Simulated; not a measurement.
**Quasiparticle gap of PtSe2 (1T monolayer)**

Aim: the quasiparticle gap of PtSe2 (1T monolayer), starting from PBE.

Program: an electronic-structure code. Level of theory: PBE, then G0W0 on it, plane waves, PAW. Results are calculated unless marked as measured.

**The experiments to reproduce.**

- Gap 1.9 ± 0.05 eV: quasiparticle gap from STS, domains aligned with graphene; scanning tunneling spectroscopy; 8.5 K; monolayer (MBE-grown monolayer on epitaxial bilayer graphene, twist angle near 0 deg) on bilayer graphene on SiC(0001) (“Angular dependence of the interlayer coupling at the interface between two dimensional materials 1T-PtSe2 and graphene”, 2023, arxiv:2311.08165).

- Gap 2 ± 0.1 eV: quasiparticle gap of the first layer from STS; scanning tunnelling spectroscopy; 77 K; monolayer (MBE-grown first layer on HOPG) on HOPG (“Precise Layer-Dependent Electronic Structure of MBE-Grown PtSe2”, 2021, arxiv:2105.03334).

- Gap 1.95 ± 0.05 eV: quasiparticle gap of 1 ML from STS, average over islands; scanning tunnelling spectroscopy; monolayer (MBE-grown monolayer islands on bilayer graphene) on bilayer graphene on SiC(0001) (“Atomic-layer controlled THz Spintronic emission from Epitaxially grown Two dimensional PtSe2/ferromagnet heterostructures”, 2023, arxiv:2305.06895).

**1. Starting point**

The cell holds 3 atoms: 1 Pt and 2 Se. Cell: a = 3.853 Å, b = 3.853 Å, c = 33.500 Å, α = 90.0°, β = 90.0°, γ = 120.0°. Vacuum lies along c.

The start is a generated structure, not a measured one. Spin-orbit coupling is left out unless a step names it. The default PAW set here is soft_2. Its files were made with PBE. The Coulomb interaction is cut off across the vacuum.

**2. Relaxation**

Gaps follow bond lengths, so the structure is brought to rest first.

This step: DFT, PBE, plane waves, PAW.

The input, input.yaml:

```yaml
crystal:
  lattice:
    - [3.85274258, 0.0, 0.0]
    - [-1.92637129, 3.3365729485, 0.0]
    - [0.0, 0.0, 33.5]
  atoms:
    - { symbol: Pt, position: [0.0, 0.0, 0.5] }
    - { symbol: Se, position: [0.3333333333, 0.6666666667, 0.5467318156] }
    - { symbol: Se, position: [0.6666666667, 0.3333333333, 0.4532681844] }
  periodic: [true, true, false]
kpoints:
  mp_grid: { grid: [6, 6, 1] }
hamiltonian:
  xc: pbe
scf:
  occupations: { method: fermi_dirac, width: 0.02 }
relax:
  f_tol: 0.01
  max_steps: 100
  cell: {}
output:
  write_density: true
  write_potential: true
  elf: true
  volumetric_format: npy
```

On the command line:

```console
dft run input.yaml --threads 3 --pin off --max-ram 92160MiB --backend cuda --events-out ev --progress --plain --runs-dir out --devices 1 --max-vram 13GiB
```

Numbers of over 12 decimals in the logs are rounded to 6 here.

What it wrote:

```text
GPUs: using 1 of 1 available (devices: 1).
Engine: dft, x86_64-unknown-linux-gnu
Pseudopotentials: kind: paw
Pseudopotential: Pt, paw, valence charge 18, recommended cutoff 420 eV (normal), Pt.paw
Pseudopotential: Se, paw, valence charge 16, recommended cutoff 420 eV (normal), Se.paw
Functional definition: PBE
  parameter kappa = 0.804
  parameter beta = 0.066725
  exchange = pbe_x(kappa = kappa, mu = beta*pi^2/3)
  correlation = pbe_c(beta = beta)
device memory: the entry about to start is reckoned to put 3.5 GiB on a device that reports 48.8 GiB free (of which the cap on the GPU budget leaves the run 13.0 GiB)
GPU FFT provider: cuFFT
GPU libraries: cuBLAS 13.8.2, cuFFT 12.4.0, cuSOLVER 12.3.4
Crystal: 3 atoms, lattice volume = 430.641 Å³
Basis set: ecut = 420 eV, 8415 PW (Γ), exchange–correlation on 54×54×450 points (8 copies of the dense FFT grid, shifted against one another)
Bands: 30, of which v1, the nominal top of the filled ones, is band 25 counted from 1 (24 counted from 0)
Symmetry: 12 space group operations
Space group: P-3m1 (ITA 164), of the structure as read, at distance tolerance 7.6e-5 Å
k-points: 7 of 36
Non-local potential: Pt, projectors of the file, l = 0: 3, l = 1: 2, l = 2: 2, l = 3: 1
Non-local potential: Se, projectors of the file, l = 0: 2, l = 1: 2, l = 2: 3, l = 3: 1
PAW form: soft (Blöchl's): semilocal exchange-correlation on the pseudo side does not see the compensation charge
PAW one-centre angular grid: Pt, 590 points (default); XC on 64 Gauss nodes
PAW one-centre angular grid: Se, 590 points (default); XC on 64 Gauss nodes
Initial density: superposition of atomic densities (neutral atoms: chi_scale 0, normalization atom), corrected by the library's trained network
Initial wavefunctions: pseudopotential atomic-orbital guess
GPU buffer pool allocated for 164025 grid points (all kernels)
GPU transforms: local potential and band sums: pruned to the plane-wave sphere, on 25×25×225
Functional: x = pbe(κ = 0.804, μ = 0.219515), c = pbe(β = 0.066725)
SCF iter   1: F=—  HF=-23461.449692 eV  |F-HF|=—  |Δ(HF+E_count)|=         —  Δρ=1.65e-3  dr2=2.14e-2  ethr=1.77e-3  ⟨swp⟩=11.9  Hψ=1188  notcnv=0
preconditioner: auto → Resta (q_TF=auto, 1.906 Å⁻¹)  ε∞=2.1  [insulator: Δε(μ)=1.014 eV  Ē_g=8.096 eV  σ=0.020 eV  W_gap=1.00  n_scr=38 (ndim 8)  ℏωp=8.4 eV  f_vac=0.798  D(μ)=0.00/eV (n_scr^D=0)  ε∞_Penn≈2.1  vacuum switching on, ρ_ref=4.8e-3 e/Å³]
SCF iter   2: F=—  HF=-23461.447285 eV  |F-HF|=—  |Δ(HF+E_count)|=   2.41e-3  Δρ=1.83e-3  dr2=3.29e-2  ethr=4.28e-5  ⟨swp⟩=4.3  Hψ=569  notcnv=0  defer=6
SCF iter   3: F=—  HF=-23461.442891 eV  |F-HF|=—  |Δ(HF+E_count)|=   4.39e-3  Δρ=3.67e-4  dr2=3.44e-4  ethr=4.28e-5  ⟨swp⟩=2.4  Hψ=287  notcnv=0  defer=6
SCF iter   4: F=—  HF=-23461.443211 eV  |F-HF|=—  |Δ(HF+E_count)|=   3.19e-4  Δρ=7.37e-5  dr2=1.88e-5  ethr=6.88e-7  ⟨swp⟩=3.6  Hψ=463  notcnv=0  defer=6
SCF iter   5: F=—  HF=-23461.443327 eV  |F-HF|=—  |Δ(HF+E_count)|=   1.16e-4  Δρ=2.44e-5  dr2=2.46e-6  ethr=3.75e-8  ⟨swp⟩=3.0  Hψ=352  notcnv=0  defer=6
SCF iter   6: F=—  HF=-23461.443329 eV  |F-HF|=—  |Δ(HF+E_count)|=   1.91e-6  Δρ=4.84e-6  dr2=1.12e-7  ethr=4.93e-9  ⟨swp⟩=3.4  Hψ=426  notcnv=0  defer=6
SCF iter   7: F=-23461.443329 eV  HF=-23461.443329 eV  |F-HF|=4.78e-8  |Δ(HF+E_count)|=   3.03e-7  Δρ=1.13e-6  dr2=6.24e-9  ethr=2.00e-10  ⟨swp⟩=12.6  Hψ=1685  notcnv=0
SCF 1 converged in 7 iterations: F = -23461.443329 eV  dr2 = 6.24e-9
  Residual-converged pass: ⟨swp⟩=1.0  Hψ=238  notcnv=0  max |occ|·‖R‖ = 7.0e-9 eV (tolerance 1.0e-8 eV)  dr2=6.24e-9  dr2_onsite=2.32e-9  max |Δocc| = 3.2e-22
  greatest PAW one-centre occupation: 1.000 electrons in one spin orbital (limit 2), on the Pt atom at site 0 (counted from 0), in its partial waves of l = 0
relax step   1: F+E_penalty+E_count = -23461.44332897 eV  Δ(F+E_penalty+E_count) = +0.000e0 eV  max|allowed force component| = 2.467e0 eV/Å  Δτ_max = 0.0000 Å  P = -7.478 N/m  Ω = 430.641 Å³  fix = [c, alpha, beta]  reactions: c -0.000 N/m  (7 SCF iters, dr2 threshold 1.00e-7 eV, accepted)
[...]
relax step   2: F+E_penalty+E_count = -23462.22802010 eV  Δ(F+E_penalty+E_count) = -7.847e-1 eV  max|allowed force component| = 1.001e0 eV/Å  Δτ_max = 0.1973 Å  P = -4.121 N/m  Ω = 424.106 Å³  energy of the carried Pulay correction = +1.564e-4 eV  fix = [c, alpha, beta]  reactions: c -0.000 N/m  (7 SCF iters, dr2 threshold 3.00e-7 eV, accepted)
[...]
relax step   3: F+E_penalty+E_count = -23462.32480237 eV  Δ(F+E_penalty+E_count) = -9.678e-2 eV  max|allowed force component| = 6.430e-1 eV/Å  Δτ_max = 0.1133 Å  P = +1.997 N/m  Ω = 406.545 Å³  energy of the carried Pulay correction = +5.890e-4 eV  fix = [c, alpha, beta]  reactions: c +0.000 N/m  (7 SCF iters, dr2 threshold 3.00e-7 eV, accepted)
[...]
relax step   4: F+E_penalty+E_count = -23462.35865602 eV  Δ(F+E_penalty+E_count) = -3.385e-2 eV  max|allowed force component| = 5.910e-2 eV/Å  Δτ_max = 0.0499 Å  P = -0.442 N/m  Ω = 410.572 Å³  energy of the carried Pulay correction = +4.882e-4 eV  fix = [c, alpha, beta]  reactions: c -0.000 N/m  (6 SCF iters, dr2 threshold 3.00e-7 eV, accepted)
[...]
relax step   5: F+E_penalty+E_count = -23462.35963451 eV  Δ(F+E_penalty+E_count) = -9.785e-4 eV  max|allowed force component| = 2.982e-4 eV/Å  Δτ_max = 0.0007 Å  P = -0.083 N/m  Ω = 408.759 Å³  energy of the carried Pulay correction = +5.334e-4 eV  fix = [c, alpha, beta]  reactions: c -0.000 N/m  (5 SCF iters, dr2 threshold 2.84e-7 eV, accepted)
[...]
relax step   6: F+E_penalty+E_count = -23462.35970716 eV  Δ(F+E_penalty+E_count) = -7.265e-5 eV  max|allowed force component| = 2.607e-3 eV/Å  Δτ_max = 0.0015 Å  P = -0.000 N/m  Ω = 408.086 Å³  energy of the carried Pulay correction = +5.503e-4 eV  fix = [c, alpha, beta]  reactions: c -0.000 N/m  (5 SCF iters, dr2 threshold 1.00e-8 eV, accepted)
[...]
relax step   7: F+E_penalty+E_count = -23462.35899590 eV  Δ(F+E_penalty+E_count) = +7.113e-4 eV  max|allowed force component| = 2.820e-3 eV/Å  Δτ_max = 0.0000 Å  P = +0.004 N/m  Ω = 408.086 Å³  fix = [c, alpha, beta]  reactions: c +0.000 N/m  stress off target by 4.15e-3 N/m on what of the cell is left free  SCF on the basis re-selected at this cell (its energy is not comparable with the rows above)  (7 SCF iters)
basis re-selected at this cell: Δ(F+E_penalty+E_count) = +7.113e-4 eV, ΔP = +0.004 N/m vs the last step (what re-selecting the basis moved, of the pressure what is left beyond the Pulay correction that the steps carried, after the strain that the cell walked since its last selection, with what the two solves' SCF thresholds leave and, on support functions, any second-order correction that the steps lacked; it is no m [...]
SCF converged after 7 iterations
Free energy (F): -23462.358996 eV
Harris-Foulkes:  -23462.358996 eV  (|F-HF|=4.37e-11)
Internal energy: -23462.358996 eV  (E = F + TS)
E sigma→0 (E₀):  -23462.358996 eV
Fermi energy:    -4.907918 eV
--- Per-component energies (eV) ---
  E_band       = -1846.980246
  E_kinetic    = 872.335531
  E_local      = -137745.160354  (includes V_loc(G=0)·N_el)
  E_nonlocal   = -990.879387
  E_hartree    = 68183.924193
  E_xc         = -469.374702
  E_vxc        = -498.066114  (∫ρ·V_xc dr)
  E_paw        = -13277.735327  (= ΣΔE_a)
  E_vpaw       = 146.943082  (= ΣTr[D̂ρ^β])
  E_aug_tail   = -0.001005  (compensation charges beyond the density's cutoff)
  E_ewald      = 59964.532053
  E_smearing   = -0.000000  (= −TS)
  E_closure    = -0.000000  (closes the sum)
  Σ components = -23462.358996   (vs F -23462.358996, Δ=0.00e0)
--- Forces (eV/Å), atoms counted from 1 ---
  atom   1  Pt     0.00000000     0.00000000     0.00000000
  atom   2  Se     0.00000000    -0.00000000     0.00282049
  atom   3  Se     0.00000000     0.00000000    -0.00282049
  max |Σ_I F_I| component: 4.05e-18 eV/Å
--- 2D stress c σ (N/m, compression-positive) ---
        0.004146       0.000000       0.000000
        0.000000       0.004146       0.000000
        0.000000       0.000000       0.000000
  P = ½ c Tr σ = 0.0041 N/m
--- Band table (eV; the first three rows and the last of 7) ---
  k-point 0: bands = [... 21 lower, -6.9171, -6.2779, -5.7466, -5.7466, -2.7844, -2.7844, -1.2116 (-1.2116°), -0.4641, ... 1 higher]
  k-point 1: bands = [... 21 lower, -7.6327, -5.9263, -5.8684, -5.8191, -4.0743, -3.0912, -0.3868 (-0.3869°), -0.0555, ... 1 higher]
  k-point 2: bands = [... 21 lower, -7.9547, -7.0553, -6.5793, -6.2521, -3.9458, -3.1328, -0.7343, 0.7730, ... 1 higher]
  k-point 6: bands = [... 21 lower, -8.1951, -7.8905, -6.6770, -6.6770, -3.9179, -3.9179, 0.3763, 2.4463, ... 1 higher]
  ° read free of the cell's end (the report's vacuum.weakly_bound_levels)
--- Relaxed structure (6 steps of the walk, 6 accepted, 1 SCFs on fresh bases) ---
  F+E_penalty+E_count = -23462.35899590 eV   max|allowed force component| = 2.820e-3 eV/Å   (the final SCF, on the basis selected at the relaxed cell)
  cell:  # Å, volume = 408.0860 Å³
    - [3.750491, 0, 0]
    - [-1.875245, 3.248020, 0]
    - [0, 0, 33.5]
  atoms:
    - { symbol: Pt, position: [0, 0, 0.5] }
    - { symbol: Se, position: [0.333333, 0.666667, 0.538968] }
    - { symbol: Se, position: [0.666667, 0.333333, 0.461032] }
```

Wall time 13 s (1 × NVIDIA H100 80GB HBM3 (shared by 6 runs) with 3 threads of AMD EPYC 7R13 (Zen 3), shared host); peak memory 1.1 GiB; 19 s of CPU time.

The steps of the relaxation:

```tsv
step	energy less that of the first step (eV)	largest force component (eV/Å)	volume (Å³)
1	0.0000	2.4673	430.64
2	-0.7847	1.0013	424.11
3	-0.8815	0.6430	406.55
4	-0.9153	0.0591	410.57
5	-0.9163	0.0003	408.76
6	-0.9164	0.0026	408.09
7*	-0.9157	0.0028	408.09
```

Relaxation steps marked * repeat the geometry before them on a plane-wave basis chosen anew for their cell, so energy and pressure can jump there.

Forces are held to the 12 operations that the run works with; a distortion that breaks them can't arise in this run.

```tsv
cell as run	before	after	change
a (Å)	3.853	3.750	-2.7 %
b (Å)	3.853	3.750	-2.7 %
```

The atoms that moved most (Å, along periodic axes as changes of fractional coordinates times the final cell, across vacuum about the mean position):

```tsv
atom	dx	dy	dz	length
Se3	0.000	0.000	0.260	0.260
Se2	0.000	0.000	-0.260	0.260
```

The relaxed structure:

```xyz
3
Lattice="3.7505 0.0000 0.0000 -1.8752 3.2480 0.0000 0.0000 0.0000 33.5000" Properties=species:S:1:pos:R:3
Pt    0.0000    0.0000   16.7500
Se    0.0000    2.1653   18.0554
Se    1.8752    1.0827   15.4446
```

**3. The PBE band structure**

Levels along a band path, at the cheap level, show where the edges lie and whether the meshes to come will hold them.

The cell differs from the one that the last finished run ended in (c 33.500 → 28.400 Å).

The input, input.yaml:

```yaml
crystal:
  lattice:
    - [3.7504907858, 0.0, 0.0]
    - [-1.8752453929, 3.2480202972, 0.0]
    - [0.0, 0.0, 28.4]
  atoms:
    - { symbol: Pt, position: [0.0, 0.0, 0.5] }
    - { symbol: Se, position: [0.3333333333, 0.6666666667, 0.5459659458] }
    - { symbol: Se, position: [0.6666666667, 0.3333333333, 0.4540340542] }
  periodic: [true, true, false]
kpoints:
  mp_grid: { grid: [6, 6, 1] }
  band_path:
    path:
      - [0, 0, 0]
      - [0.5, 0, 0]
      - [0.3333333333333, 0.3333333333333, 0]
      - [0, 0, 0]
    npoints: 10
hamiltonian:
  xc: pbe
scf:
  occupations: { method: fermi_dirac, width: 0.02 }
  n_extra_bands: 5
output:
  eigenvalues: true
  forces: true
  stress: true
  write_density: true
  write_potential: true
  elf: true
  volumetric_format: npy
```

What it wrote:

```text
[...]
GPUs: using 1 of 1 available (devices: 1).
[...]
GPU FFT provider: cuFFT
GPU libraries: cuBLAS 13.8.2, cuFFT 12.4.0, cuSOLVER 12.3.4
Crystal: 3 atoms, lattice volume = 345.959 Å³
Basis set: ecut = 420 eV, 6803 PW (Γ), exchange–correlation on 54×54×384 points (8 copies of the dense FFT grid, shifted against one another)
Bands: 30, of which v1, the nominal top of the filled ones, is band 25 counted from 1 (24 counted from 0)
Symmetry: 12 space group operations
[...]
k-points: 7 of 36
[...]
GPU buffer pool allocated for 139968 grid points (all kernels)
[...]
SCF iter   1: F=—  HF=-23462.365092 eV  |F-HF|=—  |Δ(HF+E_count)|=         —  Δρ=1.43e-3  dr2=8.27e-3  ethr=1.77e-3  ⟨swp⟩=12.7  Hψ=1276  notcnv=0
[...]
SCF iter   7: F=-23462.359006 eV  HF=-23462.359006 eV  |F-HF|=2.88e-8  |Δ(HF+E_count)|=   9.12e-9  Δρ=1.29e-6  dr2=8.35e-9  ethr=2.00e-10  ⟨swp⟩=24.6  Hψ=2084  notcnv=0
SCF 1 converged in 7 iterations: F = -23462.359006 eV  dr2 = 8.35e-9
[...]
NSCF: frozen V_eff on 31 k-points
WARN: The input density's exchange-correlation potential varies sharply where the density is thin. Do not read a vacuum level from v_tot or v_xc, or from such a field of the output density. On a cell that repeats whose density bears no net charge and no dipole along the vacuum's axis use v_es (v_loc + v_h of the components); under efield.dipole_correction with no amplitude use v_es + v_field, which holds any external [...]
SCF converged after 7 iterations
Free energy (F): -23462.359006 eV
[...]
Internal energy: -23462.359006 eV  (E = F + TS)
E sigma→0 (E₀):  -23462.359006 eV
Fermi energy:    -4.907852 eV
[...]
--- Forces (eV/Å), atoms counted from 1 ---
  atom   1  Pt     0.00000000     0.00000000     0.00000000
  atom   2  Se    -0.00000000    -0.00000000     0.00282783
  atom   3  Se    -0.00000000     0.00000000    -0.00282783
  max |Σ_I F_I| component: 1.73e-18 eV/Å
--- 2D stress c σ (N/m, compression-positive) ---
        0.004067      -0.000000       0.000000
       -0.000000       0.004067       0.000000
        0.000000       0.000000       0.000000
  P = ½ c Tr σ = 0.0041 N/m
--- Band table (eV; the first three rows and the last of 7) ---
  k-point 0: bands = [... 21 lower, -6.9170, -6.2778, -5.7465, -5.7465, -2.7844, -2.7844, -1.2113 (-1.2115°), -0.4605, ... 1 higher]
  k-point 1: bands = [... 21 lower, -7.6326, -5.9263, -5.8683, -5.8191, -4.0742, -3.0911, -0.3858 (-0.3867°), -0.0507, ... 1 higher]
  k-point 2: bands = [... 21 lower, -7.9546, -7.0552, -6.5792, -6.2520, -3.9458, -3.1327, -0.7342, 0.7737, ... 1 higher]
  k-point 6: bands = [... 21 lower, -8.1950, -7.8904, -6.6770, -6.6770, -3.9178, -3.9178, 0.3763, 2.4464, ... 1 higher]
  ° read free of the cell's end (the report's vacuum.weakly_bound_levels)
```

Wall time 9.6 s (1 × NVIDIA H100 80GB HBM3 (shared by 6 runs) with 3 threads); peak memory 1 GiB; 9.1 s of CPU time.

Reading the cycles: dr2 is the Hartree energy of the density residual (eV), the measure of convergence; HF is the Harris–Foulkes estimate of the energy, which meets the free energy F at convergence.

This step gave:

* filled bands: 25
* gap: 1.409 eV
* valence top at: k = (0.133, 0.133, 0.000)
* conduction bottom at: k = (0.250, 0.000, 0.000)
* least direct gap: 1.550 eV
* cell height: 28.40 Å
* thickness between outer atoms: 2.611 Å
* ionisation potential (top face): 5.743 eV
* electron affinity (top face): 4.333 eV

The gap is indirect, with the least direct gap 0.14 eV higher.

The electronic bands at the labelled points (eV, zero at the top of the highest nominally filled band):

```tsv
point	band 22	band 23	band 24	band 25	band 26	band 27	band 28	band 29
Γ	-1.17	-0.54	0.00	0.00	2.96	2.96	4.53	5.28
halfway	-2.15	-0.56	-0.36	-0.17	1.41	2.57	5.52	5.99
M	-2.23	-1.90	-1.80	-1.33	2.39	2.72	4.73	6.23
halfway	-2.30	-2.21	-1.15	-0.93	1.98	2.24	5.49	7.32
K	-2.45	-2.15	-0.93	-0.93	1.82	1.82	6.12	8.19
halfway	-2.18	-0.82	-0.67	-0.01	1.80	1.84	6.23	6.27
Γ	-1.17	-0.54	0.00	0.00	2.96	2.96	4.53	5.28
```

ELF in the ca plane at fractional y = 0.000, with atoms of Pt within 0.2 Å of it. It is the smooth field of the valence electrons, not physical close to the nuclei.

Ten even steps from '0' (0.00) to '9' (0.68), each cell a mean:
```
00000000000000000001347999743100000000000000
00000000000000000012344786443210000000000000
00000000000000001245664444466542100000000000
00000000000000013688886334688886310000000000
00000000000000125899986323689997521000000000
00000000000000024799986323689997420000000000
00000000000000012467775434577764210000000000
00000000000000000123444565444321000000000000
00000000000000000001346898643100000000000000
00000000000000000001358999853100000000000000
```
Columns run along c (16.0 Å, from fractional 0.20 to 0.76 of the cell), rows up along a (3.8 Å). Atoms in or near the plane, at fractional coordinates: Pt at (0.50, 0.00).

Electrostatic potential energy in the ca plane at fractional y = 0.000, with atoms of Pt within 0.2 Å of it. With pseudopotentials it is smooth inside the atoms' cores, unlike the true potential.

Ten even steps from '0' (-41 eV) to '9' (0 eV), each cell a mean:
```
99999999999999999999971000179999999999999999
99999999999999999999984101589999999999999999
99999999999999999999988666889999999999999999
99999999999999999998888888888899999999999999
99999999999999999998778999877899999999999999
99999999999999999998888999888899999999999999
99999999999999999999888878888999999999999999
99999999999999999999986323789999999999999999
99999999999999999999972000289999999999999999
99999999999999999999970000079999999999999999
```
Columns run along c (16.0 Å, from fractional 0.20 to 0.76 of the cell; values clipped at the 3rd and 97th percentile), rows up along a (3.8 Å). Atoms in or near the plane, at fractional coordinates: Pt at (0.50, 0.00).

(Part 1 of 2 ends here.)

[Paths, hosts, dates, memory and timing lines, banners, echoed tables and standing remarks are left out of the program output.]

[Logs are printed without paths, hosts, clocks, repeated set-up lines and the standing remarks that a program may print on its own settings, such as how far it seeks lower states.]

[Runs of the session that timed out or met a known fault of the program may be left out.]

[Cells called generated may have been cut or substituted from an entry of the Crystallography Open Database or the Materials Project.]

[Hosts, paths, dates, database ids (printed as entryN), source tags and the programs' standing remarks are cut or masked in the printed files.]
